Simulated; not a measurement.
# V_O-Se_P in BiPO4 (P2_1/m), charge 0

How does the lattice of BiPO4 (P2_1/m) respond to V_O-Se_P at charge 0, and which states lie at the filling edge? The model is a cell of 24 host atoms with 1 site emptied and Se put on another atom's site.

Method: plane-wave PAW DFT, PBEsol; relaxation and single points of a defect supercell.

### Step 1. Starting point

The cell holds 23 atoms: 4 Bi, 3 P, 1 Se and 15 O. Cell: a = 8.614 Å, b = 6.355 Å, c = 8.609 Å, α = 68.4°, β = 47.9°, γ = 68.3°. It derives from BiPO4 (space group P2_1/m). Nearest the centre at fractional (0.784, 0.710, 0.966): Se6 at 0.77 Å, O20 at 1.91 Å, O18 at 1.98 Å, O10 at 1.98 Å, Bi1 at 2.88 Å, Bi2 at 2.93 Å, O21 at 3.16 Å, O16 at 3.53 Å.

Known beforehand: the electronic dielectric constant, (4.41, 4.08, 4.45), and the static one, principal values (15.83, 29.24, 75.95), computed on the host (DFPT, PBEsol).

The cell's shortest repeat is 6.4 Å.

The run is spin-polarised, with the moment locked to 1 μB.

### Step 2. Geometry, PBEsol

Random displacements of about 0.03 Å break the site symmetry at the start, so that the relaxation can reach a distorted minimum if there is one. Forces are taken on a 2×2×2 shifted mesh. The electron count is odd, so at least one spin is unpaired; this run locks the moment at 1 μB.

File q0_M1.relax/input.yaml:

```yaml
crystal:
  lattice:
    - [-0.4297268, 7.19842271, 4.71067182]
    - [4.29222666, 0.0, 4.68665304]
    - [4.72195347, 7.19842271, -0.02401879]
  atoms:
    - { symbol: Bi, position: [0.37371381, 0.75986055, 0.37628619] }
    - { symbol: Bi, position: [0.87371381, 0.25986055, 0.87628619] }
    - { symbol: Bi, position: [0.12628619, 0.74013945, 0.12371381] }
    - { symbol: Bi, position: [0.62628619, 0.24013945, 0.62371381] }
    - { symbol: P, position: [0.37248107, 0.28167721, 0.37751893] }
    - { symbol: P, position: [0.87248107, 0.78167721, 0.87751893] }
    - { symbol: P, position: [0.12751893, 0.21832279, 0.12248107] }
    - { symbol: P, position: [0.62751893, 0.71832279, 0.62248107] }
    - { symbol: O, position: [0.28946887, 0.52054535, 0.29234099] }
    - { symbol: O, position: [0.78946887, 0.02054535, 0.79234099] }
    - { symbol: O, position: [0.30542162, 0.3614626, 0.94457838] }
    - { symbol: O, position: [0.80542162, 0.8614626, 0.44457838] }
    - { symbol: O, position: [0.04234099, 0.14764479, 0.03946887] }
    - { symbol: O, position: [0.54234099, 0.64764479, 0.53946887] }
    - { symbol: O, position: [0.21053113, 0.97945465, 0.20765901] }
    - { symbol: O, position: [0.71053113, 0.47945465, 0.70765901] }
    - { symbol: O, position: [0.45765901, 0.35235521, 0.46053113] }
    - { symbol: O, position: [0.95765901, 0.85235521, 0.96053113] }
    - { symbol: O, position: [0.19457838, 0.1385374, 0.55542162] }
    - { symbol: O, position: [0.69457838, 0.6385374, 0.05542162] }
    - { symbol: O, position: [0.0478514, 0.6345357, 0.7021486] }
    - { symbol: O, position: [0.5478514, 0.1345357, 0.2021486] }
    - { symbol: O, position: [0.4521486, 0.8654643, 0.7978514] }
    - { symbol: O, position: [0.9521486, 0.3654643, 0.2978514] }
  supercell: [1, 1, 1]
  defects: [{ vacancy: 19 }, { substitution: { at: 5, symbol: Se } }]
basis:
  ecutwfc: 420
  xc_grid: 2
hamiltonian:
  xc: pbesol
kpoints:
  mp_grid: { grid: [2, 2, 2], shift: [0.5, 0.5, 0.5] }
magnetization:
  spin_polarized: true
  initial_magnetization: 1
  spin_locking: { lock_magnetization: hard }
scf:
  occupations: { method: fixed }
  max_iter: 80
output:
  forces: true
  charged_corrections:
    epsilon: [4.41, 4.08, 4.45]
    static_epsilon: [[43.13, 0.0, -29.93], [0.0, 29.24, 0.0], [-29.93, 0.0, 48.65]]
    defect_position: [0.78353, 0.710107, 0.96647]
relax:
  f_tol: 0.02
  max_steps: 80
  random_displacement: { amplitude: 0.03, seed: 1776 }
checkpoint:
  write: "../q0_M1.relax.run"
  compress: false
  write_wavefunctions: true
  write_every: 100000
```

On the command line:

```console
$ dft run input.yaml --threads 4 --pin off --max-ram 13189MiB --backend cpu --events-out ev --progress --plain --runs-dir out
```

Numbers of over 12 decimals in the logs are rounded to 6 here.

The program printed:

```text
[... repeated set-up lines and file paths are left out, and long positions are rounded to six places ...]
Engine: dft, aarch64-unknown-linux-gnu
Pseudopotentials: kind: paw
Pseudopotential: Bi, paw, valence charge 15, recommended cutoff 420 eV (normal), Bi.paw
Pseudopotential: P, paw, valence charge 5, recommended cutoff 420 eV (normal), P.paw
Pseudopotential: Se, paw, valence charge 16, recommended cutoff 420 eV (normal), Se.paw
Pseudopotential: O, paw, valence charge 6, recommended cutoff 420 eV (normal), O.paw
Functional definition: PBEsol
  exchange = pbesol_x
  correlation = pbesol_c
Crystal: 23 atoms, lattice volume = 320.089 Å³
Basis set: ecut = 420 eV, 6269 PW (Γ), exchange–correlation on 120×90×120 points (8 copies of the dense FFT grid, shifted against one another)
Bands: 114, of which v1, the nominal top of the filled ones, is band 91 counted from 1 (90 counted from 0)
Symmetry: 1 space group operations
k-points: 4 of 8 (time reversal used)
Non-local potential: Bi, projectors of the file, l = 0: 2, l = 1: 2, l = 2: 2, l = 3: 2
Non-local potential: P, projectors of the file, l = 0: 2, l = 1: 2, l = 2: 2
Non-local potential: Se, projectors of the file, l = 0: 2, l = 1: 2, l = 2: 3, l = 3: 1
Non-local potential: O, projectors of the file, l = 0: 2, l = 1: 2, l = 2: 1
PAW form: soft (Blöchl's): semilocal exchange-correlation on the pseudo side does not see the compensation charge
PAW frozen core: Bi, regenerated for the run's functional, and the local potential with it (the file was generated under x = pbe(κ = 0.804, μ = 0.219515), c = pbe(β = 0.066725))
PAW frozen core: P, regenerated for the run's functional, and the local potential with it (the file was generated under x = pbe(κ = 0.804, μ = 0.219515), c = pbe(β = 0.066725))
PAW frozen core: Se, regenerated for the run's functional, and the local potential with it (the file was generated under x = pbe(κ = 0.804, μ = 0.219515), c = pbe(β = 0.066725))
PAW frozen core: O, regenerated for the run's functional, and the local potential with it (the file was generated under x = pbe(κ = 0.804, μ = 0.219515), c = pbe(β = 0.066725))
PAW one-centre angular grid: Bi, 590 points (default); XC on 64 Gauss nodes
PAW one-centre angular grid: P, 110 points (default); XC on 64 Gauss nodes
PAW one-centre angular grid: Se, 590 points (default); XC on 64 Gauss nodes
PAW one-centre angular grid: O, 110 points (default); XC on 64 Gauss nodes
Initial density: superposition of atomic densities (chi_scale 0.1, normalization cell, long waves kept (reshape's long-wave potential 0.13 eV rms))
Starting moments: Σ|m| = 1 μB on 23 of 23 sites
Initial wavefunctions: pseudopotential atomic-orbital guess
Functional: x = pbesol(κ = 0.804, μ = 0.123457), c = pbesol(β = 0.046)
SCF iter   1: F=—  HF=-65028.140578 eV  |F-HF|=—  |Δ(HF+E_count)|=         —  Δρ=4.12e-2 (↑3.87e-2 ↓4.12e-2)  dr2=1.84e1  dr2_m=6.52e-2  M=1.000 μB ∫|m|=1.012 μB  β_m=0.30  ethr=3.10e-3  ⟨swp⟩=5.5  Hψ=3175  notcnv=0  defer=164
preconditioner: auto → Resta (q_TF=auto, 2.481 Å⁻¹)  ε∞=3.2  [insulator: Δε(μ)=0.339 eV  Ē_g=18.469 eV  n_scr=84 (ndim 8)  ℏωp=27.1 eV  f_vac=0.033  ε∞_Penn≈3.2]
spin=Collinear: Resta preconditioning applied to the charge; magnetization (m = ρ↑ − ρ↓) channel mixes plain (no charge-response kernel on spin).
SCF iter   2: F=—  HF=-65024.469157 eV  |F-HF|=—  |Δ(HF+E_count)|=    3.67e0  Δρ=2.37e-2 (↑2.26e-2 ↓2.37e-2)  dr2=5.50e0  dr2_m=3.15e-2  M=1.000 μB ∫|m|=1.008 μB  β_m=0.45  ethr=3.10e-3  ⟨swp⟩=2.1  Hψ=1381  notcnv=0  defer=149
SCF iter   3: F=—  HF=-65023.281090 eV  |F-HF|=—  |Δ(HF+E_count)|=    1.19e0  Δρ=8.72e-3 (↑8.63e-3 ↓8.72e-3)  dr2=5.63e-1  dr2_m=4.49e-3  M=1.000 μB ∫|m|=1.009 μB  β_m=0.60  ethr=3.04e-3  ⟨swp⟩=3.4  Hψ=1459  notcnv=0  defer=167
SCF iter   4: F=—  HF=-65023.256153 eV  |F-HF|=—  |Δ(HF+E_count)|=   2.49e-2  Δρ=1.64e-3 (↑1.64e-3 ↓1.56e-3)  dr2=2.47e-2  dr2_m=2.15e-4  M=1.000 μB ∫|m|=1.016 μB  β_m=0.73  ethr=3.11e-4  ⟨swp⟩=3.5  Hψ=1672  notcnv=0  defer=171
SCF iter   5: F=—  HF=-65023.266116 eV  |F-HF|=—  |Δ(HF+E_count)|=   9.96e-3  Δρ=8.26e-4 (↑8.02e-4 ↓8.26e-4)  dr2=7.17e-3  dr2_m=1.42e-5  M=1.000 μB ∫|m|=1.017 μB  β_m=0.66  ethr=1.36e-5  ⟨swp⟩=2.9  Hψ=1551  notcnv=0  defer=172
SCF iter   6: F=—  HF=-65023.265547 eV  |F-HF|=—  |Δ(HF+E_count)|=   5.70e-4  Δρ=3.04e-4 (↑3.04e-4 ↓2.73e-4)  dr2=9.14e-4  dr2_m=9.17e-6  M=1.000 μB ∫|m|=1.018 μB  β_m=0.74  ethr=3.96e-6  ⟨swp⟩=2.4  Hψ=1458  notcnv=0  defer=171
SCF iter   7: F=—  HF=-65023.266197 eV  |F-HF|=—  |Δ(HF+E_count)|=   6.50e-4  Δρ=1.29e-4 (↑1.29e-4 ↓1.15e-4)  dr2=2.00e-4  dr2_m=1.68e-6  M=1.000 μB ∫|m|=1.018 μB  β_m=0.70  ethr=5.05e-7  ⟨swp⟩=2.2  Hψ=1473  notcnv=0  defer=172
SCF iter   8: F=—  HF=-65023.266269 eV  |F-HF|=—  |Δ(HF+E_count)|=   7.25e-5  Δρ=5.01e-5 (↑4.99e-5 ↓5.01e-5)  dr2=3.19e-5  dr2_m=3.68e-8  M=1.000 μB ∫|m|=1.018 μB  β_m=0.68  ethr=1.11e-7  ⟨swp⟩=2.2  Hψ=1465  notcnv=0  defer=172
SCF iter   9: F=-65023.266283 eV  HF=-65023.266281 eV  |F-HF|=2.09e-6  |Δ(HF+E_count)|=   1.19e-5  Δρ=1.57e-5 (↑1.57e-5 ↓1.53e-5)  dr2=3.21e-6  dr2_m=1.31e-8  M=1.000 μB ∫|m|=1.018 μB  ethr=5.52e-9  ⟨swp⟩=5.0  Hψ=2877  notcnv=0
SCF 1 converged in 9 iterations: F = -65023.266283 eV  dr2 = 3.21e-6
  greatest PAW one-centre occupation: 1.000 electrons in one spin orbital (limit 2), on the Se atom at site 5 (counted from 0), in its partial waves of l = 2
relax step   1: F+E_penalty+E_count = -65023.26628343 eV  Δ(F+E_penalty+E_count) = +0.000e0 eV  max|allowed force component| = 1.241e1 eV/Å  Δτ_max = 0.0000 Å  (9 SCF iters, dr2 threshold 1.00e-5 eV, accepted)
[... the SCF cycles and remarks between the steps are left out from here to the last step ...]
relax step   2: F+E_penalty+E_count = -65025.16050009 eV  Δ(F+E_penalty+E_count) = -1.894e0 eV  max|allowed force component| = 4.524e0 eV/Å  Δτ_max = 0.1946 Å  (7 SCF iters, dr2 threshold 1.00e-4 eV, accepted)
relax step   3: F+E_penalty+E_count = -65025.78032305 eV  Δ(F+E_penalty+E_count) = -6.198e-1 eV  max|allowed force component| = 1.274e0 eV/Å  Δτ_max = 0.1961 Å  (7 SCF iters, dr2 threshold 1.00e-4 eV, accepted)
relax step   4: F+E_penalty+E_count = -65025.86238204 eV  Δ(F+E_penalty+E_count) = -8.206e-2 eV  max|allowed force component| = 8.208e-1 eV/Å  Δτ_max = 0.0649 Å  (7 SCF iters, dr2 threshold 1.00e-4 eV, accepted)
relax step   5: F+E_penalty+E_count = -65025.89611647 eV  Δ(F+E_penalty+E_count) = -3.373e-2 eV  max|allowed force component| = 4.892e-1 eV/Å  Δτ_max = 0.1091 Å  (7 SCF iters, dr2 threshold 5.34e-5 eV, accepted)
[...]
relax step  13: F+E_penalty+E_count = -65025.92031314 eV  Δ(F+E_penalty+E_count) = -1.189e-7 eV  max|allowed force component| = 1.177e-1 eV/Å  Δτ_max = 0.0000 Å  (10 SCF iters, accepted)
relax step  14: F+E_penalty+E_count = -65025.92015646 eV  Δ(F+E_penalty+E_count) = +1.567e-4 eV  max|allowed force component| = 1.150e-1 eV/Å  Δτ_max = 0.0850 Å  (7 SCF iters, dr2 threshold 1.38e-5 eV, rejected (line search))
relax step  15: F+E_penalty+E_count = -65025.92204296 eV  Δ(F+E_penalty+E_count) = -1.730e-3 eV  max|allowed force component| = 8.883e-2 eV/Å  Δτ_max = 0.0425 Å  (9 SCF iters, accepted)
relax step  16: F+E_penalty+E_count = -65025.92243718 eV  Δ(F+E_penalty+E_count) = -3.942e-4 eV  max|allowed force component| = 3.895e-2 eV/Å  Δτ_max = 0.0420 Å  (7 SCF iters, dr2 threshold 4.50e-6 eV, accepted)
relax step  17: F+E_penalty+E_count = -65025.92279234 eV  Δ(F+E_penalty+E_count) = -3.552e-4 eV  max|allowed force component| = 2.785e-2 eV/Å  Δτ_max = 0.0187 Å  (8 SCF iters, accepted)
relax step  18: F+E_penalty+E_count = -65025.92286009 eV  Δ(F+E_penalty+E_count) = -6.775e-5 eV  max|allowed force component| = 2.254e-2 eV/Å  Δτ_max = 0.0066 Å  (7 SCF iters, accepted)
SCF iter   1: F=—  HF=-65025.923333 eV  |F-HF|=—  |Δ(HF+E_count)|=         —  Δρ=2.37e-4 (↑2.32e-4 ↓2.37e-4)  dr2=2.16e-4  dr2_m=6.21e-6  M=1.000 μB ∫|m|=1.023 μB  β_m=0.30  ethr=1.57e-6  ⟨swp⟩=5.0  Hψ=1808  notcnv=0  defer=172
SCF iter   2: F=—  HF=-65025.923306 eV  |F-HF|=—  |Δ(HF+E_count)|=   2.71e-5  Δρ=1.66e-4 (↑1.63e-4 ↓1.66e-4)  dr2=1.11e-4  dr2_m=3.30e-6  M=1.000 μB ∫|m|=1.023 μB  β_m=0.65  ethr=1.19e-7  ⟨swp⟩=1.6  Hψ=1019  notcnv=0  defer=166
SCF iter   3: F=—  HF=-65025.923296 eV  |F-HF|=—  |Δ(HF+E_count)|=   9.93e-6  Δρ=4.08e-5 (↑3.93e-5 ↓4.08e-5)  dr2=1.76e-5  dr2_m=4.06e-8  M=1.000 μB ∫|m|=1.023 μB  β_m=0.56  ethr=6.15e-8  ⟨swp⟩=2.0  Hψ=1235  notcnv=0  defer=163
SCF iter   4: F=—  HF=-65025.922915 eV  |F-HF|=—  |Δ(HF+E_count)|=   3.81e-4  Δρ=1.04e-5 (↑1.04e-5 ↓1.01e-5)  dr2=9.94e-7  dr2_m=5.76e-9  M=1.000 μB ∫|m|=1.023 μB  β_m=0.64  ethr=9.74e-9  ⟨swp⟩=2.2  Hψ=1325  notcnv=0  defer=163
SCF iter   5: F=—  HF=-65025.922915 eV  |F-HF|=—  |Δ(HF+E_count)|=   2.09e-7  Δρ=4.49e-6 (↑4.36e-6 ↓4.49e-6)  dr2=2.06e-7  dr2_m=7.99e-10  M=1.000 μB ∫|m|=1.023 μB  β_m=0.67  ethr=5.49e-10  ⟨swp⟩=2.2  Hψ=1282  notcnv=0  defer=162
SCF iter   6: F=-65025.922915 eV  HF=-65025.922915 eV  |F-HF|=6.90e-9  |Δ(HF+E_count)|=   6.89e-8  Δρ=2.03e-6 (↑2.01e-6 ↓2.03e-6)  dr2=4.17e-8  dr2_m=9.43e-11  M=1.000 μB ∫|m|=1.023 μB  ethr=5.52e-11  ⟨swp⟩=4.5  Hψ=2708  notcnv=0
SCF 19 converged in 6 iterations: F = -65025.922915 eV  dr2 = 4.17e-8
relax step  19: F+E_penalty+E_count = -65025.92291537 eV  Δ(F+E_penalty+E_count) = -5.528e-5 eV  max|allowed force component| = 1.485e-2 eV/Å  Δτ_max = 0.0053 Å  (6 SCF iters, accepted)
NSCF: frozen V_eff on 4 k-points
the band table was solved once a step of the walk had ended and its energy, with any forces and stress, was formed, with the checks that follow a solve (4949 applications of the Hamiltonian). They found nothing against the state; [...]
SCF converged after 6 iterations
Stability checked in part: among states of this total moment the steps that led to this state did not find it unstable. No probe was made; neither looks for a lower state of another moment (fixed_total_moment; see scf.lower_state_search)
Magnetization: 1.0000 μB (91.0000 up, 90.0000 down)
Absolute magnetization: 1.0292 μB (∫|ρ↑−ρ↓|, with the PAW one-centre terms)
Spin contamination: 0.0017 ħ² per cell (⟨S²⟩ above its minimum at these occupations)
Per-site moments (μB) at R_I (Å): [(0.137974, 0.992439), (0.0072649, 0.912486), (0.00138303, 0.964213), [... 20 left out ...]
Free energy (F): -65025.922915 eV
Harris-Foulkes:  -65025.922915 eV  (|F-HF|=6.90e-9)
Internal energy: -65025.922915 eV  (E = F + TS)
E sigma→0 (E₀):  -65025.922915 eV
Fermi energy:    9.865818 (↑ 9.865818, ↓ 6.697101) eV
--- Per-component energies (eV) ---
  E_band       = -1053.688347
  E_kinetic    = 4200.756713
  E_local      = -14842.793706  (includes V_loc(G=0)·N_el)
  E_nonlocal   = 2499.683034
  E_hartree    = 5432.522044
  E_xc         = -1992.413148
  E_vxc        = -2273.487282  (∫ρ·V_xc dr)
  E_paw        = -47859.587999  (= ΣΔE_a)
  E_vpaw       = -1502.928313  (= ΣTr[D̂ρ^β])
  E_aug_tail   = 0.034208  (compensation charges beyond the density's cutoff)
  E_ewald      = -12466.159127
  E_core_change = 2.035066  (= ΣΔE_core)
  E_smearing   = -0.000000  (= −TS)
  E_closure    = -0.000000  (closes the sum)
  Σ components = -65025.922915   (vs F -65025.922915, Δ=0.00e0)
--- Forces (eV/Å), atoms counted from 1 ---
  atom   1  Bi     0.00196764     0.00019262    -0.00230537
  atom   2  Bi     0.00181481     0.00051156     0.00574326
  atom   3  Bi    -0.00057148     0.00356407     0.00230810
  atom   4  Bi    -0.00039527    -0.00053617     0.00089826
  atom   5  P     -0.01162301     0.00782721     0.01484990
  atom   6  Se    -0.00559211     0.00165158     0.00356386
  atom   7  P      0.00441693     0.00171163     0.00067768
  atom   8  P     -0.00566577     0.00053735     0.00310892
  atom   9  O      0.00322686     0.00031471    -0.00446834
  atom  10  O      0.00095061    -0.00391556    -0.00287929
  atom  11  O     -0.00014005     0.00117420    -0.00074295
  atom  12  O      0.00180521    -0.00111951    -0.00072747
  atom  13  O     -0.00105021     0.00036302     0.00039574
  atom  14  O      0.00256999     0.00045648     0.00033641
  atom  15  O     -0.00280668     0.00036992    -0.00155638
  atom  16  O     -0.00133464    -0.00203374    -0.00189070
  atom  17  O     -0.00112329    -0.00570901    -0.00253807
  atom  18  O     -0.00122753     0.00039981    -0.00365504
  atom  19  O      0.00263861    -0.00385861    -0.00331890
  atom  20  O      0.00455028     0.00052154    -0.00126502
  atom  21  O      0.00658794    -0.00018253    -0.00315721
  atom  22  O      0.00148723    -0.00045820    -0.00201316
  atom  23  O     -0.00048331    -0.00180736    -0.00135312
  max |Σ_I F_I| component: 2.50e-5 eV/Å
--- Band table (eV; the first three rows and the last of 8) ---
  k-point 0 ↑: bands = ["-42.1673", "-42.1622", "-42.0652", "-42.0471", [... 106 left out ...] "16.3398", "16.4189", "16.6023", "16.8487"]
  k-point 1 ↑: bands = ["-42.1673", "-42.1622", "-42.0652", "-42.0471", [... 106 left out ...] "16.2791", "16.4477", "16.6247", "16.7213"]
  [... further k-points left out ...]
--- Relaxed structure (19 steps of the walk, 17 accepted, 0 SCFs on fresh bases) ---
  F+E_penalty+E_count = -65025.92291537 eV   max|allowed force component| = 1.485e-2 eV/Å
  atoms:
    - { symbol: Bi, position: [0.364608, 0.791650, 0.386289] }
    - { symbol: Bi, position: [0.875341, 0.242744, 0.872061] }
    - { symbol: Bi, position: [0.135080, 0.738183, 0.122614] }
    - { symbol: Bi, position: [0.625577, 0.240283, 0.620839] }
    - { symbol: P, position: [0.373286, 0.296627, 0.378457] }
    - { symbol: Se, position: [0.834859, 0.736608, 0.926335] }
    - { symbol: P, position: [0.131801, 0.223590, 0.113690] }
    - { symbol: P, position: [0.637127, 0.715526, 0.617384] }
    - { symbol: O, position: [0.326099, 0.527514, 0.258039] }
    - { symbol: O, position: [0.765863, 0.010392, 0.815836] }
    - { symbol: O, position: [0.313050, 0.362806, 0.933069] }
    - { symbol: O, position: [0.817188, 0.855612, 0.438786] }
    - { symbol: O, position: [0.049812, 0.147569, 0.030549] }
    - { symbol: O, position: [0.547841, 0.650667, 0.536124] }
    - { symbol: O, position: [0.210477, 0.989270, 0.206761] }
    - { symbol: O, position: [0.715822, 0.473416, 0.703575] }
    - { symbol: O, position: [0.455595, 0.363904, 0.464738] }
    - { symbol: O, position: [0.977563, 0.843426, 0.949092] }
    - { symbol: O, position: [0.176433, 0.177197, 0.555585] }
    - { symbol: O, position: [0.018519, 0.615191, 0.701160] }
    - { symbol: O, position: [0.540655, 0.119290, 0.229986] }
    - { symbol: O, position: [0.465881, 0.864723, 0.792385] }
    - { symbol: O, position: [0.956027, 0.379216, 0.281864] }
```

The job ended after 3.2 min (4 threads of Arm Neoverse V1, shared host; peak memory 1.2 GiB).

Step by step:

```csv
step,energy less that of the first step (eV),largest force component (eV/Å)
1,0.0000,12.4124
2,-1.8942,4.5236
3,-2.5140,1.2741
4,-2.5961,0.8208
5,-2.6298,0.4892
6,-2.6309,0.2234
7,-2.6425,0.2562
8,-2.6439,0.2037
9,-2.6457,0.2314
10,-2.6521,0.1158
11,-2.6540,0.1176
12,-2.6538,0.1150
13,-2.6540,0.1177
14,-2.6539,0.1150
15,-2.6558,0.0888
16,-2.6562,0.0390
17,-2.6565,0.0278
18,-2.6566,0.0225
19,-2.6566,0.0148
```

Relaxation steps 12, 14 were tried and not accepted.

The atoms that moved most (Å, from the sites as typed, ahead of the random displacement, the mean shift of all atoms taken out):

```csv
atom,dx,dy,dz,length
Se6,0.055,0.081,-0.392,0.404
O20,-0.074,-0.218,-0.231,0.327
O9,-0.146,0.017,0.203,0.251
O19,0.176,-0.129,0.093,0.237
Bi1,0.189,0.007,0.103,0.215
O21,0.070,0.149,-0.109,0.197
O10,0.079,-0.001,-0.162,0.180
O18,-0.100,0.061,0.050,0.127
```

Final coordinates:

```xyz
23
Lattice="-0.4297 7.1984 4.7107 4.2922 0.0000 4.6867 4.7220 7.1984 -0.0240" Properties=species:S:1:pos:R:3 pbc="T T T"
Bi    5.0653    5.4053    5.4185
Bi    4.7836   12.5785    5.2402
Bi    3.6894    1.8550    4.0930
Bi    3.6941    8.9722    4.0581
P     2.8998    5.4114    3.1395
Se    7.1770   12.6778    7.3627
P     1.4399    1.7671    1.6660
P     5.7127    9.0305    6.3399
O     3.3425    4.2049    4.0022
O     3.5678   11.3857    3.6368
O     5.8286    8.9701    3.1526
O     5.3932    9.0410    7.8489
O     0.7562    0.5785    0.9255
O     5.0889    7.8028    5.6173
O     5.1320    3.0035    5.6229
O     5.0467   10.2174    5.5738
O     3.5607    6.6249    3.8405
O     7.6817   13.8689    8.5350
O     3.3082    5.2694    1.6482
O     5.9434    5.1806    2.9536
O     1.3657    5.5474    3.1004
O     7.2530    9.0575    6.2282
O     2.5478    8.9109    6.2740
```

The largest force component ends at 0.0148 eV/Å, within the tolerance of 0.02 eV/Å. The energy fell by 2.66 eV, counted from the randomly displaced start.

Neighbours of the ideal centre at the end:

```csv
atom,distance (Å)
Se6,0.388
O10,1.890
O20,1.896
O18,2.038
Bi1,2.979
Bi2,3.048
O21,3.202
O9,3.340
```

[end of part 1 of 2]

[Logs are printed without paths, hosts, clocks, repeated set-up lines and the standing remarks that a program may print on its own settings, such as how far it seeks lower states.]

[Hosts, paths, dates, database ids (printed as entryN), source tags and the programs' standing remarks are cut or masked in the printed files.]

[A defect's name tells the site on which it was built; relaxed atoms can leave that site.]

[For some hosts the program warned that the k-mesh of the response run may be too coarse for force constants and the static dielectric constant; such warnings are not shown here.]
